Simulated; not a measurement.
**Vibrations at H_i in MgS (Fm-3m)**

Which modes are local to H_i in MgS (Fm-3m), and how do they shift with mass?

Program: an electronic-structure code. Level of theory: plane-wave PAW DFT, LDA; finite-displacement force constants among the atoms nearest to a defect, the others at rest. Results are calculated unless marked as measured.

## (1) The structure

The cell holds 55 atoms: 27 Mg, 27 S and 1 H. Its edges and angles: a = 10.879 Å, b = 10.879 Å, c = 10.879 Å, α = 60.0°, β = 60.0°, γ = 60.0°. It derives from MgS (space group Fm-3m). Nearest the centre at fractional (0.587, 0.413, 0.413): H55 at 1.12 Å, S28 at 1.25 Å, Mg45 at 1.45 Å, S22 at 2.68 Å, S40 at 2.83 Å, S26 at 2.84 Å, S44 at 2.90 Å, Mg47 at 2.93 Å. The cell carries charge +1.

The cell's shortest repeat is 10.9 Å.

## (2) Vibrational modes, charge +1

Forces under small displacements give the force constants. A mode that lives on the defect needs only the atoms around it, at up to six displacements each.

The 5 atoms nearest to the defect's light atom are displaced in turn, the others stay at rest.

Input file phon.qp1/input.yaml:

```yaml
crystal:
  lattice:
    - [0.0, 7.69243624, 7.69243624]
    - [7.69243624, 0.0, 7.69243624]
    - [7.69243624, 7.69243624, 0.0]
  atoms:
    - { symbol: Mg, position: [0.0007886823, -0.00105117842, -0.00155464513] }
    - { symbol: S, position: [0.16778667114, 0.16747962169, 0.16545172336] }
    - { symbol: Mg, position: [0.00295348523, -0.00064215232, 0.3322252829] }
    - { symbol: S, position: [0.17073138134, 0.16719914337, 0.49933447053] }
    - { symbol: Mg, position: [0.00115214595, 0.00260508408, 0.66335829278] }
    - { symbol: S, position: [0.16293150057, 0.16350877815, 0.83630049385] }
    - { symbol: Mg, position: [0.00078233616, 0.33454737729, -0.00155675909] }
    - { symbol: S, position: [0.1683430416, 0.5022128831, 0.16601192063] }
    - { symbol: Mg, position: [0.00386883325, 0.33449321036, 0.33137177007] }
    - { symbol: S, position: [0.16601853902, 0.50144855419, 0.50201582861] }
    - { symbol: Mg, position: [-0.00137953192, 0.33531330525, 0.66466844622] }
    - { symbol: S, position: [0.1642407168, 0.50399648958, 0.83499024594] }
    - { symbol: Mg, position: [0.00078158925, 0.67043960663, -0.00154936634] }
    - { symbol: S, position: [0.16803386886, 0.83338623215, 0.16568968414] }
    - { symbol: Mg, position: [0.00041630977, 0.66788411551, 0.33354058689] }
    - { symbol: S, position: [0.17016950139, 0.83158730164, 0.49999660376] }
    - { symbol: Mg, position: [-0.00230399995, 0.67050070941, 0.66552494297] }
    - { symbol: S, position: [0.1655242533, 0.83636657728, 0.83371145178] }
    - { symbol: Mg, position: [0.33456512789, -0.00063767188, 0.00061128227] }
    - { symbol: S, position: [0.50167315553, 0.16719922089, 0.16838938606] }
    - { symbol: Mg, position: [0.33428863252, 0.00117970158, 0.33194843379] }
    - { symbol: S, position: [0.50079235658, 0.1825653016, 0.49844324668] }
    - { symbol: Mg, position: [0.33287308312, 0.00032384925, 0.66636223703] }
    - { symbol: S, position: [0.49722134933, 0.17024550773, 0.83321435741] }
    - { symbol: Mg, position: [0.33370739332, 0.33449436936, 0.00153305433] }
    - { symbol: S, position: [0.50435309123, 0.50144287821, 0.16367863731] }
    - { symbol: Mg, position: [0.33348677213, 0.3375931702, 0.33114789897] }
    - { symbol: S, position: [0.50077868497, 0.49001788423, 0.49844650072] }
    - { symbol: Mg, position: [0.31003875664, 0.33049920677, 0.68919733277] }
    - { symbol: S, position: [0.49923807247, 0.50252364687, 0.82906094763] }
    - { symbol: Mg, position: [0.33588067545, 0.66788053572, -0.00191993645] }
    - { symbol: S, position: [0.50233650375, 0.83158767428, 0.16782981693] }
    - { symbol: Mg, position: [0.3306301686, 0.67089798011, 0.32828917976] }
    - { symbol: S, position: [0.50078848775, 0.83024010004, 0.4984487264] }
    - { symbol: Mg, position: [0.32468498759, 0.673415538, 0.67454832254] }
    - { symbol: S, position: [0.49990075313, 0.838026202, 0.82850142361] }
    - { symbol: Mg, position: [0.66569955717, 0.00260419222, -0.00118415296] }
    - { symbol: S, position: [0.8386461448, 0.16350475478, 0.16058604358] }
    - { symbol: Mg, position: [0.66869534043, 0.00033003925, 0.33054040631] }
    - { symbol: S, position: [0.83555367915, 0.17023833415, 0.4948837717] }
    - { symbol: Mg, position: [0.66808485974, 0.00298445864, 0.66574617682] }
    - { symbol: S, position: [0.8335442887, 0.16788134999, 0.83119893639] }
    - { symbol: Mg, position: [0.66700903357, 0.33531073045, -0.00372256722] }
    - { symbol: S, position: [0.83732315063, 0.50399510799, 0.16190727505] }
    - { symbol: Mg, position: [0.69154198928, 0.33049550833, 0.30769354423] }
    - { symbol: S, position: [0.83140070841, 0.50252433713, 0.4968985725] }
    - { symbol: Mg, position: [0.67094269857, 0.33058879183, 0.66860188661] }
    - { symbol: S, position: [0.83377855512, 0.50148901034, 0.83144229689] }
    - { symbol: Mg, position: [0.66786029342, 0.67049999192, -0.00464064118] }
    - { symbol: S, position: [0.8360457443, 0.83636967064, 0.16319049994] }
    - { symbol: Mg, position: [0.67688542831, 0.67341782537, 0.32234807085] }
    - { symbol: S, position: [0.83084389447, 0.83802187299, 0.49756336789] }
    - { symbol: Mg, position: [0.66728511627, 0.66818355711, 0.6649453391] }
    - { symbol: S, position: [0.83322228775, 0.83732931014, 0.83089061695] }
    - { symbol: H, position: [0.50078025929, 0.35647433159, 0.49843397963] }
  host:
    repeats: [3, 3, 3]
    atoms:
      - { symbol: Mg, position: [0.0, 0.0, 0.0] }
      - { symbol: S, position: [0.5, 0.5, 0.5] }
total_charge: 1
basis:
  ecutwfc: 420
  xc_grid: 2
hamiltonian:
  xc: lda
kpoints:
  mp_grid: { grid: [1, 1, 1] }
scf:
  occupations: { method: fermi_dirac, width: 0.01 }
  max_iter: 80
output: {}
checkpoint:
  read: "../qp1.relax_smeared.run"
  write: "../phon.qp1.run"
  compress: false
  write_wavefunctions: false
  write_every: 100000
phonons:
  supercell: [1, 1, 1]
  displaced_sites: [21, 27, 28, 44, 54]
```

Started as:

```console
$ dft run input.yaml --threads 4 --pin off --max-ram 7536MiB --backend cpu --events-out ev --progress --plain --runs-dir out
```

Numbers of over 12 decimals in the logs are rounded to 6 here.

Log:

```text
[... repeated set-up lines and file paths are left out, and long positions are rounded to six places ...]
Warning: the atoms were moved onto the symmetric positions of the space group found under crystal.symmetry.tolerance 1.0e-5 (fractional; [...]
Warning: at least one further symmetry operation maps every atom of the structure, as the run holds it, onto an atom to within 3.22e-5 (fractional), and is not used: no operation is sought that the atoms, as the run holds them, miss by more than 2.00e-5, [...]
Warning: checkpoint.read: the run can stay near the saved state's solution: 44 site(s) moved relative to the saved geometry (max |Δs| = 5.144e-6 fractional); [...]
Engine: dft, x86_64-unknown-linux-gnu
Pseudopotentials: kind: paw
Pseudopotential: Mg, paw, valence charge 10, recommended cutoff 420 eV (normal), Mg.paw
Pseudopotential: S, paw, valence charge 6, recommended cutoff 420 eV (normal), S.paw
Pseudopotential: H, paw, valence charge 1, recommended cutoff 420 eV (normal), H.paw
Functional definition: SPW92
  exchange = slater_x
  correlation = pw_c
Crystal: 55 atoms, lattice volume = 910.378 Å³
Basis set: ecut = 420 eV, 17933 PW (Γ), exchange–correlation on 150×150×150 points (8 copies of the dense FFT grid, shifted against one another)
Bands: 271, of which v1, the nominal top of the filled ones, is band 216 counted from 1 (215 counted from 0)
Symmetry: 2 space group operations
k-points: 1
Non-local potential: Mg, projectors of the file, l = 0: 3, l = 1: 2, l = 2: 1
Non-local potential: S, projectors of the file, l = 0: 2, l = 1: 2, l = 2: 2
Non-local potential: H, projectors of the file, l = 0: 2, l = 1: 1
PAW form: soft (Blöchl's): semilocal exchange-correlation on the pseudo side does not see the compensation charge
PAW frozen core: Mg, regenerated for the run's functional, and the local potential with it (the file was generated under x = pbe(κ = 0.804, μ = 0.219515), c = pbe(β = 0.066725))
PAW frozen core: S, regenerated for the run's functional, and the local potential with it (the file was generated under x = pbe(κ = 0.804, μ = 0.219515), c = pbe(β = 0.066725))
PAW one-centre angular grid: Mg, 110 points (default); XC on 64 Gauss nodes
PAW one-centre angular grid: S, 110 points (default); XC on 64 Gauss nodes
PAW one-centre angular grid: H, 110 points (default); XC on 64 Gauss nodes
Initial density: read from a saved state, or passed on in memory by an earlier SCF of this step, an earlier step, the calling program or the single point that the run made first, carried with its atoms to this geometry
Initial wavefunctions: pseudopotential atomic-orbital guess
Functional: x = slater, c = lda
iter 1 solved again at ethr=3.63e-8 eV; its pass at ethr=3.10e-3 eV (dr2=1.57e-4 eV) is discarded
SCF iter   1: F=—  HF=-74918.151646 eV  |F-HF|=—  |Δ(HF+E_count)|=         —  Δρ=7.00e-7  dr2=8.47e-9  ethr=3.63e-8  ⟨swp⟩=20.0  Hψ=3429  notcnv=0  defer=7
eigensolver tolerance schedule: the retry pair's looser diagonalisation over-reported the residual by 18537.57 of it (diagonalisation noise at 0.28 of the residual, at the tolerance the schedule requests for it); [...]
preconditioner: auto → Resta (q_TF=auto, 2.410 Å⁻¹)  ε∞=4.2  [insulator: Δε(μ)=3.019 eV  Ē_g=10.068 eV  σ=0.010 eV  W_gap=1.00  n_scr=180 (ndim 8)  ℏωp=18.1 eV  f_vac=0.000  D(μ)=0.00/eV (n_scr^D=0)  ε∞_Penn≈4.2]
SCF iter   2: F=—  HF=-74918.151471 eV  |F-HF|=—  |Δ(HF+E_count)|=   1.75e-4  Δρ=3.92e-7  dr2=2.32e-9  ethr=1.96e-12  ⟨swp⟩=3.0  Hψ=624  notcnv=0  defer=6
SCF iter   3: F=—  HF=-74918.151471 eV  |F-HF|=—  |Δ(HF+E_count)|=  3.64e-10  Δρ=1.58e-7  dr2=4.13e-10  ethr=1.00e-12  ⟨swp⟩=2.0  Hψ=296  notcnv=0  defer=6
SCF iter   4: F=-74918.151471 eV  HF=-74918.151471 eV  |F-HF|=1.46e-11  |Δ(HF+E_count)|=  8.73e-11  Δρ=4.00e-8  dr2=2.97e-11  ethr=1.00e-12  ⟨swp⟩=17.0  Hψ=1637  notcnv=0
SCF 1 converged in 4 iterations: F = -74918.151471 eV  dr2 = 2.97e-11
[...]
SCF 7 converged in 3 iterations: F = -74918.151459 eV  dr2 = 4.06e-12
[...]
SCF 8 converged in 6 iterations: F = -74918.151459 eV  dr2 = 5.81e-12
[...]
SCF 9 converged in 4 iterations: F = -74918.151458 eV  dr2 = 5.58e-13
[...]
SCF 10 converged in 7 iterations: F = -74918.151461 eV  dr2 = 5.37e-13
[...]
SCF 11 converged in 3 iterations: F = -74918.151450 eV  dr2 = 4.51e-12
[...]
SCF 12 converged in 6 iterations: F = -74918.151454 eV  dr2 = 2.38e-12
[...]
SCF 13 converged in 3 iterations: F = -74918.151454 eV  dr2 = 4.27e-12
[...]
SCF 14 converged in 7 iterations: F = -74918.151452 eV  dr2 = 1.14e-12
[...]
SCF 15 converged in 3 iterations: F = -74918.151452 eV  dr2 = 5.98e-12
[...]
SCF 16 converged in 7 iterations: F = -74918.151457 eV  dr2 = 6.74e-13
[...]
SCF 17 converged in 4 iterations: F = -74918.151456 eV  dr2 = 4.83e-13
[...]
SCF 18 converged in 7 iterations: F = -74918.151445 eV  dr2 = 1.42e-12
[...]
SCF 19 converged in 4 iterations: F = -74918.151453 eV  dr2 = 5.60e-13
SCF converged after 4 iterations
Free energy (F): -74918.151471 eV
Harris-Foulkes:  -74918.151471 eV  (|F-HF|=1.46e-11)
Internal energy: -74918.151471 eV  (E = F + TS)
E sigma→0 (E₀):  -74918.151471 eV
Fermi energy:    8.338258 eV
--- Per-component energies (eV) ---
  E_band       = -8779.484613
  E_kinetic    = 5077.462383
  E_local      = -44447.594183  (includes V_loc(G=0)·N_el)
  E_nonlocal   = 3377.348968
  E_hartree    = 15804.298381
  E_xc         = -3438.944032
  E_vxc        = -3461.010679  (∫ρ·V_xc dr)
  E_paw        = -22689.577716  (= ΣΔE_a)
  E_vpaw       = -934.286927  (= ΣTr[D̂ρ^β])
  E_aug_tail   = -0.000924  (compensation charges beyond the density's cutoff)
  E_ewald      = -28609.343625
  E_core_change = 8.199276  (= ΣΔE_core)
  E_smearing   = -0.000000  (= −TS)
  E_closure    = -0.000000  (closes the sum)
  E_deformation_potential = 14.129912  (in the stress; not in F)
  Σ components = -74918.151471   (vs F -74918.151471, Δ=0.00e0)
--- Forces (eV/Å), atoms counted from 1 ---
  atom   1  Mg    -0.00101223    -0.00005878    -0.00101223
  atom   2  S     -0.00002743     0.00052758    -0.00002743
  [... 19 atoms left out ...]
  atom  22  S      0.00238213    -0.00011316     0.00238213
  [... 3 atoms left out ...]
  atom  26  S     -0.00012259     0.00002376     0.00037187
  [... 1 atom left out ...]
  atom  28  S     -0.00778708     0.00012146    -0.00778708
  [... 4 atoms left out ...]
  atom  33  Mg     0.00027130    -0.00190734     0.00027130
  [... 6 atoms left out ...]
  atom  40  S     -0.00010625    -0.00008766     0.00045431
  [... 3 atoms left out ...]
  atom  44  S      0.00006302     0.00007389    -0.00027765
  atom  45  Mg    -0.00169224     0.00010972     0.00010012
  [... 1 atom left out ...]
  atom  47  Mg    -0.00002285     0.00194411    -0.00002285
  [... 3 atoms left out ...]
  atom  51  Mg    -0.00119194    -0.00009420     0.00206071
  [... 3 atoms left out ...]
  atom  55  H      0.00308253     0.00019506     0.00308253
  max |Σ_I F_I| component: 2.62e-7 eV/Å
--- Band table (eV) ---
  k-point 0: bands = ["-67.3650", "-67.3650", "-67.3631", "-67.3630", [... 263 left out ...] "14.4271", "14.4386", "14.4625", "14.4645"]
--- Phonons: 18 displaced members + reference (amplitude 0.0025 Å, Σ member SCF iterations 91) ---
  symmetry images taken by strict's conditions (phonons.symmetry_images: auto; settled by no image being taken that strict refuses)
  force constants formed among 5 of 55 sites (S 21, S 27, Mg 28, Mg 44, H 54); the other 50 at rest. The modes move the named sites alone.
  the frequencies, the zero-point energy and the sums are of the block with the acoustic sum rule laid on its rows. Row sums over every site: 7.1e-5 eV/Å² at the most
  transpose residual: 8.7e-5 eV/Å²
  largest component of a force at the reference: 7.8e-3 eV/Å on a named site, 2.4e-3 eV/Å on a site at rest
  frequencies among the named sites at Γ of the cell (cm⁻¹): 118.70 171.59 174.79 179.67 205.78 208.40 225.27 225.43 242.77 262.52 286.66 299.98 601.25 1098.64 1498.49
  unstable modes among the named sites: 0
  frequencies as built, with no sum rule (cm⁻¹): 118.70 171.59 174.79 179.67 205.78 208.40 225.27 225.43 242.77 262.52 286.67 299.98 601.26 1098.64 1498.49
  zero-point energy: 0.359551 eV/cell   skipped modes (ω ≤ 0): 0
  not written: the harmonic force-constant file, the file of eigenvectors (these modes' are written with the force constants), the density of states and the dispersion, which are of every site
```

It took 49 s on 4 threads of Intel Xeon Platinum 8488C (Sapphire Rapids), shared host; peak memory 1.1 GiB; 2.9 min of CPU time.

Frequencies (cm⁻¹): 119, 172, 175, 180, 206, 208, 225, 225, 243, 263, 287, 300, 601, 1099, 1498.

The highest modes, neighbours within 0.3 cm⁻¹ together, with the atoms that hold the largest share of the mass-weighted motion:

```
mode (cm⁻¹)  modes   mostly on  share
       1498      1         H55   0.95
       1099      1         H55   0.98
        601      1         H55   0.98
        300      1  2 Mg atoms   0.98
        287      1  2 Mg atoms   0.62
        263      1  2 Mg atoms   0.80
        243      1  2 Mg atoms   0.97
        225      2  2 Mg atoms   0.88
        208      1         S22   0.76
        206      1   2 S atoms   0.59
        180      1         S22   0.71
```

Displacements in the mode at 1498 cm⁻¹, the longest set to 1:

```
atom      x     y      z
 H55   0.71  0.00   0.71
 S28  -0.03  0.00  -0.03
```

The same force constants with one atom's mass changed (harmonic; one of equivalent atoms and modes; a selection: the three modes with most weight on each atom were tried, and rows pass where the shift fits the atom's share). 0.113 u is the muon, whose zero-point motion makes the harmonic value poor.

```
atom  mass (u)  new mass (u)  mode (cm⁻¹)  with the new mass (cm⁻¹)  old over new
 H55     1.008         0.113         1498                      4368         0.343
 H55     1.008         0.113         1099                      3253         0.338
 H55     1.008         0.113          601                      1777         0.338
 H55     1.008         2.014         1498                      1087         1.379
 H55     1.008         2.014         1099                       784         1.402
 H55     1.008         2.014          601                       431         1.396
 H55     1.008         3.016         1498                       910         1.647
 H55     1.008         3.016         1099                       646         1.701
 H55     1.008         3.016          601                       358         1.680
 S22    32.060        33.968          208                       204         1.024
 S22    32.060        33.968          180                       176         1.018
 S28    32.060        33.968          175                       170         1.028
 S28    32.060        33.968          172                       167         1.026
 S28    32.060        33.968          119                       116         1.020
```

## (3) Outcome

```json
{
 "atoms displaced": "5",
 "highest modes": "1498, 1099, 601, 300 cm⁻¹",
 "highest mode lies on": "H55, share 0.95"
}
```

In words: The highest mode among the displaced atoms lies at 1498 cm⁻¹, with a share of 0.95 on H55. More than 3 % above the host's highest zone-centre mode (404 cm⁻¹, from a linear-response run of the host's unit cell, which may be at another functional or a lower cutoff, so it is good to some per cent) lie 1498 cm⁻¹ (H55), 1099 cm⁻¹ (H55), 601 cm⁻¹ (H55). A mode above the host's spectrum can't spread into the crystal, and holding atoms can only lower the highest mode, so that one is local unless the host has higher modes off the zone centre. In the relaxed cell the nearest neighbours of H55 are S28 at 1.45 Å, S22 at 1.89 Å and Mg45 at 2.09 Å. Deuterium moves the 1498 cm⁻¹ mode to 1087 cm⁻¹, a ratio of 1.379 against √2 = 1.414 for a hydrogen on a fixed wall. Limits: harmonic modes at zero temperature, the far atoms held, one cell of 55 atoms sampled at the zone centre, and LDA's own bond lengths, which move frequencies by a few per cent.

[Logs are printed without paths, hosts, clocks, repeated set-up lines and the standing remarks that a program may print on its own settings, such as how far it seeks lower states.]

[Hosts, paths, dates, database ids (printed as entryN), source tags and the programs' standing remarks are cut or masked in the printed files.]

[For some hosts the program warned that the k-mesh of the response run may be too coarse for force constants and the static dielectric constant; such warnings are not shown here.]
